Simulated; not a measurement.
# Cr3Te4: which magnetic order is lowest, part 3 of 3

A self-consistent run ends on one state, which hangs on the start. Several orders of Cr3Te4 are therefore started and their energies compared.

Plane-wave spin-polarised DFT; first run at PBEsol with U = 3.5 eV on Cr d; each input names its own settings.

So far, largest site moment (μB): step 2 (order 1, typed as ferro +++) 3.78; step 3 (run 2 (antiferro q=(1/2,1/2,0) +−−+−+)) 3.80; step 4 (run 3 (antiferro q=(0,0,1/2) +−+−+−)) 3.80; step 5 (order 4, typed as antiferro q=(0,1/2,0) +−+−+−) 3.81; step 6 (run 5 (antiferro q=(0,1/2,1/2) +−−+−+)) 3.79.

## (7) Run 6 (antiferro q=(1/2,1/2,0) +−+−−+)

Level of this step: PBEsol with U = 3.5 eV on Cr d; plane-wave spin-polarised DFT, collinear, default PAW files, self-consistent single point.

To compare like with like, the orbital state of the lowest run so far is carried over.

The cell is doubled to 14 atoms to hold this order.

Contents of input.yaml:

```yaml
crystal:
  lattice:
    - [14.251794265, -4.00258968, 0.0]
    - [14.251794265, 0.0, 0.0]
    - [-3.2858711977, 0.0, 6.1627202627]
  atoms:
    - { symbol: Cr, position: [0.0, 0.0, 0.0], spin: 3.0 }
    - { symbol: Cr, position: [0.5, 0.0, 0.0], spin: -3.0 }
    - { symbol: Cr, position: [0.0, 0.7406675, 0.72285042], spin: 3.0 }
    - { symbol: Cr, position: [0.5, 0.7406675, 0.72285042], spin: -3.0 }
    - { symbol: Cr, position: [0.0, 0.2593325, 0.27714958], spin: -3.0 }
    - { symbol: Cr, position: [0.5, 0.2593325, 0.27714958], spin: 3.0 }
    - { symbol: Te, position: [0.0, 0.63333127, 0.9733652] }
    - { symbol: Te, position: [0.5, 0.63333127, 0.9733652] }
    - { symbol: Te, position: [0.0, 0.36666873, 0.0266348] }
    - { symbol: Te, position: [0.5, 0.36666873, 0.0266348] }
    - { symbol: Te, position: [0.0, 0.87738752, 0.54784175] }
    - { symbol: Te, position: [0.5, 0.87738752, 0.54784175] }
    - { symbol: Te, position: [0.0, 0.12261248, 0.45215825] }
    - { symbol: Te, position: [0.5, 0.12261248, 0.45215825] }
magnetization:
  spin_polarized: true
kpoints:
  mp_grid: { grid: [4, 8, 6] }
hamiltonian:
  xc: pbesol
  hubbard:
    occupation_matrices:
      a0_more:
        matrix:
          - [0.814, 0.0301, 0.0, 0.0034, 0.0]
          - [0.0301, 0.969, 0.0, -0.0034, 0.0]
          - [0.0, 0.0, 0.9723, 0.0, -0.0173]
          - [0.0034, -0.0034, 0.0, 0.9846, 0.0]
          - [0.0, 0.0, -0.0173, 0.0, 0.8031]
      a0_less:
        matrix:
          - [0.1362, -0.0137, 0.0, -0.0009, 0.0]
          - [-0.0137, 0.045, 0.0, -0.0076, 0.0]
          - [0.0, 0.0, 0.0356, 0.0, 0.0089]
          - [-0.0009, -0.0076, 0.0, 0.0375, 0.0]
          - [0.0, 0.0, 0.0089, 0.0, 0.1351]
      a1_more:
        matrix:
          - [0.9674, 0.0377, 0.0, 0.0413, 0.0]
          - [0.0377, 0.8763, 0.0, -0.1108, 0.0]
          - [0.0, 0.0, 0.7989, 0.0, 0.0932]
          - [0.0413, -0.1108, 0.0, 0.8677, 0.0]
          - [0.0, 0.0, 0.0932, 0.0, 0.9355]
      a1_less:
        matrix:
          - [0.0435, -0.0173, 0.0, -0.0192, 0.0]
          - [-0.0173, 0.1019, 0.0, 0.0603, 0.0]
          - [0.0, 0.0, 0.1426, 0.0, -0.0487]
          - [-0.0192, 0.0603, 0.0, 0.1045, 0.0]
          - [0.0, 0.0, -0.0487, 0.0, 0.063]
      a2_more:
        matrix:
          - [0.9674, 0.0377, 0.0, 0.0413, 0.0]
          - [0.0377, 0.8763, 0.0, -0.1108, 0.0]
          - [0.0, 0.0, 0.7989, 0.0, 0.0932]
          - [0.0413, -0.1108, 0.0, 0.8677, 0.0]
          - [0.0, 0.0, 0.0932, 0.0, 0.9355]
      a2_less:
        matrix:
          - [0.0435, -0.0173, 0.0, -0.0192, 0.0]
          - [-0.0173, 0.1019, 0.0, 0.0603, 0.0]
          - [0.0, 0.0, 0.1426, 0.0, -0.0487]
          - [-0.0192, 0.0603, 0.0, 0.1045, 0.0]
          - [0.0, 0.0, -0.0487, 0.0, 0.063]
    sites:
      - { site: 0, l: d, u_eff: 3.5, starting_ns: [{ spin: up, occupation_matrix: a0_more }, { spin: down, occupation_matrix: a0_less }] }
      - { site: 1, l: d, u_eff: 3.5, starting_ns: [{ spin: up, occupation_matrix: a0_less }, { spin: down, occupation_matrix: a0_more }] }
      - { site: 2, l: d, u_eff: 3.5, starting_ns: [{ spin: up, occupation_matrix: a1_more }, { spin: down, occupation_matrix: a1_less }] }
      - { site: 3, l: d, u_eff: 3.5, starting_ns: [{ spin: up, occupation_matrix: a1_less }, { spin: down, occupation_matrix: a1_more }] }
      - { site: 4, l: d, u_eff: 3.5, starting_ns: [{ spin: up, occupation_matrix: a2_less }, { spin: down, occupation_matrix: a2_more }] }
      - { site: 5, l: d, u_eff: 3.5, starting_ns: [{ spin: up, occupation_matrix: a2_more }, { spin: down, occupation_matrix: a2_less }] }
scf:
  occupations: { method: fermi_dirac, width: 0.05 }
  lower_state_search: "off"
checkpoint:
  write: ground.run
  compress: false
  write_wavefunctions: false
  write_every: 100000
```

The run is started by

```bash
$ dft run input.yaml --threads 4 --pin off --max-ram 15360MiB --backend cpu --events-out ev --progress --plain --runs-dir out
```

Numbers of over 12 decimals in the logs are rounded to 6 here.

The program printed:

```text
[...]
Crystal: 14 atoms, lattice volume = 351.547 Å³
Basis set: ecut = 420 eV, 6889 PW (Γ)
Bands: 138, of which v1, the nominal top of the filled ones, is band 106 counted from 1 (105 counted from 0)
Symmetry: 2 space group operations
[...]
k-points: 66 of 192 (time reversal used)
[...]
Starting moments: Σ|m| = 18 μB on 6 of 14 sites
[...]
Free energy (F): -75297.964386 eV
[...]
Internal energy: -75297.918257 eV  (E = F + TS)
E sigma→0 (E₀):  -75297.941322 eV
Entropy (-TS):   -0.046129 eV (-3.295 meV/atom)
Fermi energy:    10.337797 eV
[...]
--- Specified on-site occupations, and those of the state reported ---
  electrons in the specified blocks: 29.4700 specified, 29.3621 found
[...]
and 4 further, of a largest change up to 0.0071
Occupation matrices written to <dir>
[key lines of the parts left out:]
SCF converged after 16 iterations
Magnetization: 0.0000 μB (106.0000 up, 106.0000 down)
```

Run time: 2.3 min. Hardware: 4 threads of Arm Neoverse V2, shared host; peak memory 4.6 GiB; 9.2 min of CPU time.

The program warns that the typed orbital occupations were not kept in this run.

The run ends antiferromagnetic, with moments up to 3.81 μB, 32.3 meV an atom above the first run in free energy.

## (8) Energies of the orders

Lowest of the starts tried; no proof of the ground state. Ranking, by row:

| typed order | final state | order kept | energy over the lowest (meV an atom) | energy (meV a magnetic atom) | largest moment (μB) | net moment (μB a cell) | atoms |
| --- | --- | --- | --- | --- | --- | --- | --- |
| ferro +++ | ferromagnetic | yes | 0 | 0 | 3.778 | 10.1 | 7 |
| antiferro q=(1/2,1/2,0) +-+--+ | antiferromagnetic | yes | 32.3 | 75.37 | 3.807 | 0 | 14 |
| antiferro q=(0,0,1/2) +-+-+- | antiferromagnetic | yes | 40.28 | 93.99 | 3.804 | 0 | 14 |
| antiferro q=(0,1/2,1/2) +--+-+ | antiferromagnetic | yes | 58.52 | 136.6 | 3.79 | 0 | 14 |
| antiferro q=(1/2,1/2,0) +--+-+ | antiferromagnetic | yes | 59.65 | 139.2 | 3.799 | 0 | 14 |
| antiferro q=(0,1/2,0) +-+-+- | antiferromagnetic | yes | 62.49 | 145.8 | 3.807 | 0 | 14 |

## (9) Check by the couplings

Couplings from a run on the lowest state (constrained moments), the nearest shells, then any above a tenth of the largest J:

| pair | distance (Å) | mean J (meV) | range within the shell (meV) |
| --- | --- | --- | --- |
| Cr–Cr | 3.27 | 6.14 | 0 |
| Cr–Cr | 3.81 | 15.1 | 0 |
| Cr–Cr | 4.00 | 7.47 | 6.1 |
| Cr–Cr | 4.25 | 6.17 | 0 |
| Cr–Cr | 5.00 | 9.05 | 0 |
| Cr–Cr | 5.08 | 5.07 | 0 |
| Cr–Cr | 5.17 | 6.50 | 0 |
| Cr–Cr | 6.05 | 0.24 | 0 |
| Cr–Cr | 9.27 | -3.72 | 0 |

With E = −Σ J e·e over ordered pairs, summed pair by pair out to 11.86 Å, the orders cost (meV a magnetic atom):

| typed order | self-consistent | from the couplings |
| --- | --- | --- |
| ferro +++ | 0.0 | 0.0 |
| antiferro q=(1/2,1/2,0) +-+--+ | 75.4 | 70.8 |
| antiferro q=(0,0,1/2) +-+-+- | 94.0 | 93.1 |
| antiferro q=(0,1/2,1/2) +--+-+ | 136.6 | 114.7 |
| antiferro q=(1/2,1/2,0) +--+-+ | 139.2 | 117.7 |
| antiferro q=(0,1/2,0) +-+-+- | 145.8 | 130.6 |

## (10) Outcome

```json
{"lowest state found": "ferromagnetic (typed ferro +++)", "largest site moment in that state": "3.78 μB", "net moment a cell in that state": "10.1 μB", "next state": "antiferromagnetic, 75.4 meV a magnetic atom higher"}
```

Of the runs that finished, the ferromagnetic state from the start «ferro +++» lies lowest, with moments up to 3.78 μB, 75 meV a magnetic atom below the next, an antiferromagnetic state. The moments on Cr change by no more than 2 % between the orders, so they keep their size. Some runs did not keep the orbital occupations they were started from; how far that moves their energies was not tested. The couplings rank the orders as the self-consistent runs do; the largest miss is 21.9 meV, on an order at 137 meV.

Caveats: The k meshes of the cells are not all equivalent, which blurs small differences. Only free energies at a smearing of 0.05 eV are compared; with states at the Fermi level the differences shift at zero width. Only 6 distinct end states were reached, which is no proof of the ground state: further patterns and wavevectors are not in the ranking. The cell is a computed entry of a database, at its computed volume; whether it is the phase that this substance takes at low temperature was not checked, so the results belong to this structure alone. This state has no gap, for one spin at least. Whether the real crystal is a metal was not checked: correlation or a distortion that this level or cell lacks can open a gap in such compounds, and a U can create order in a metal.

[Logs and program files are shortened in this print: banners, set-up blocks, solver, clock and traceback lines can be left out without a mark of their own.]

[Logs are printed without paths, hosts, clocks, repeated set-up lines and the standing remarks that a program may print on its own settings, such as how far it seeks lower states.]

[Hosts, paths, dates, database ids (printed as entryN), source tags and the programs' standing remarks are cut or masked in the printed files.]

[Where a cell is said to come from a database of computed structures, the database is the Materials Project.]
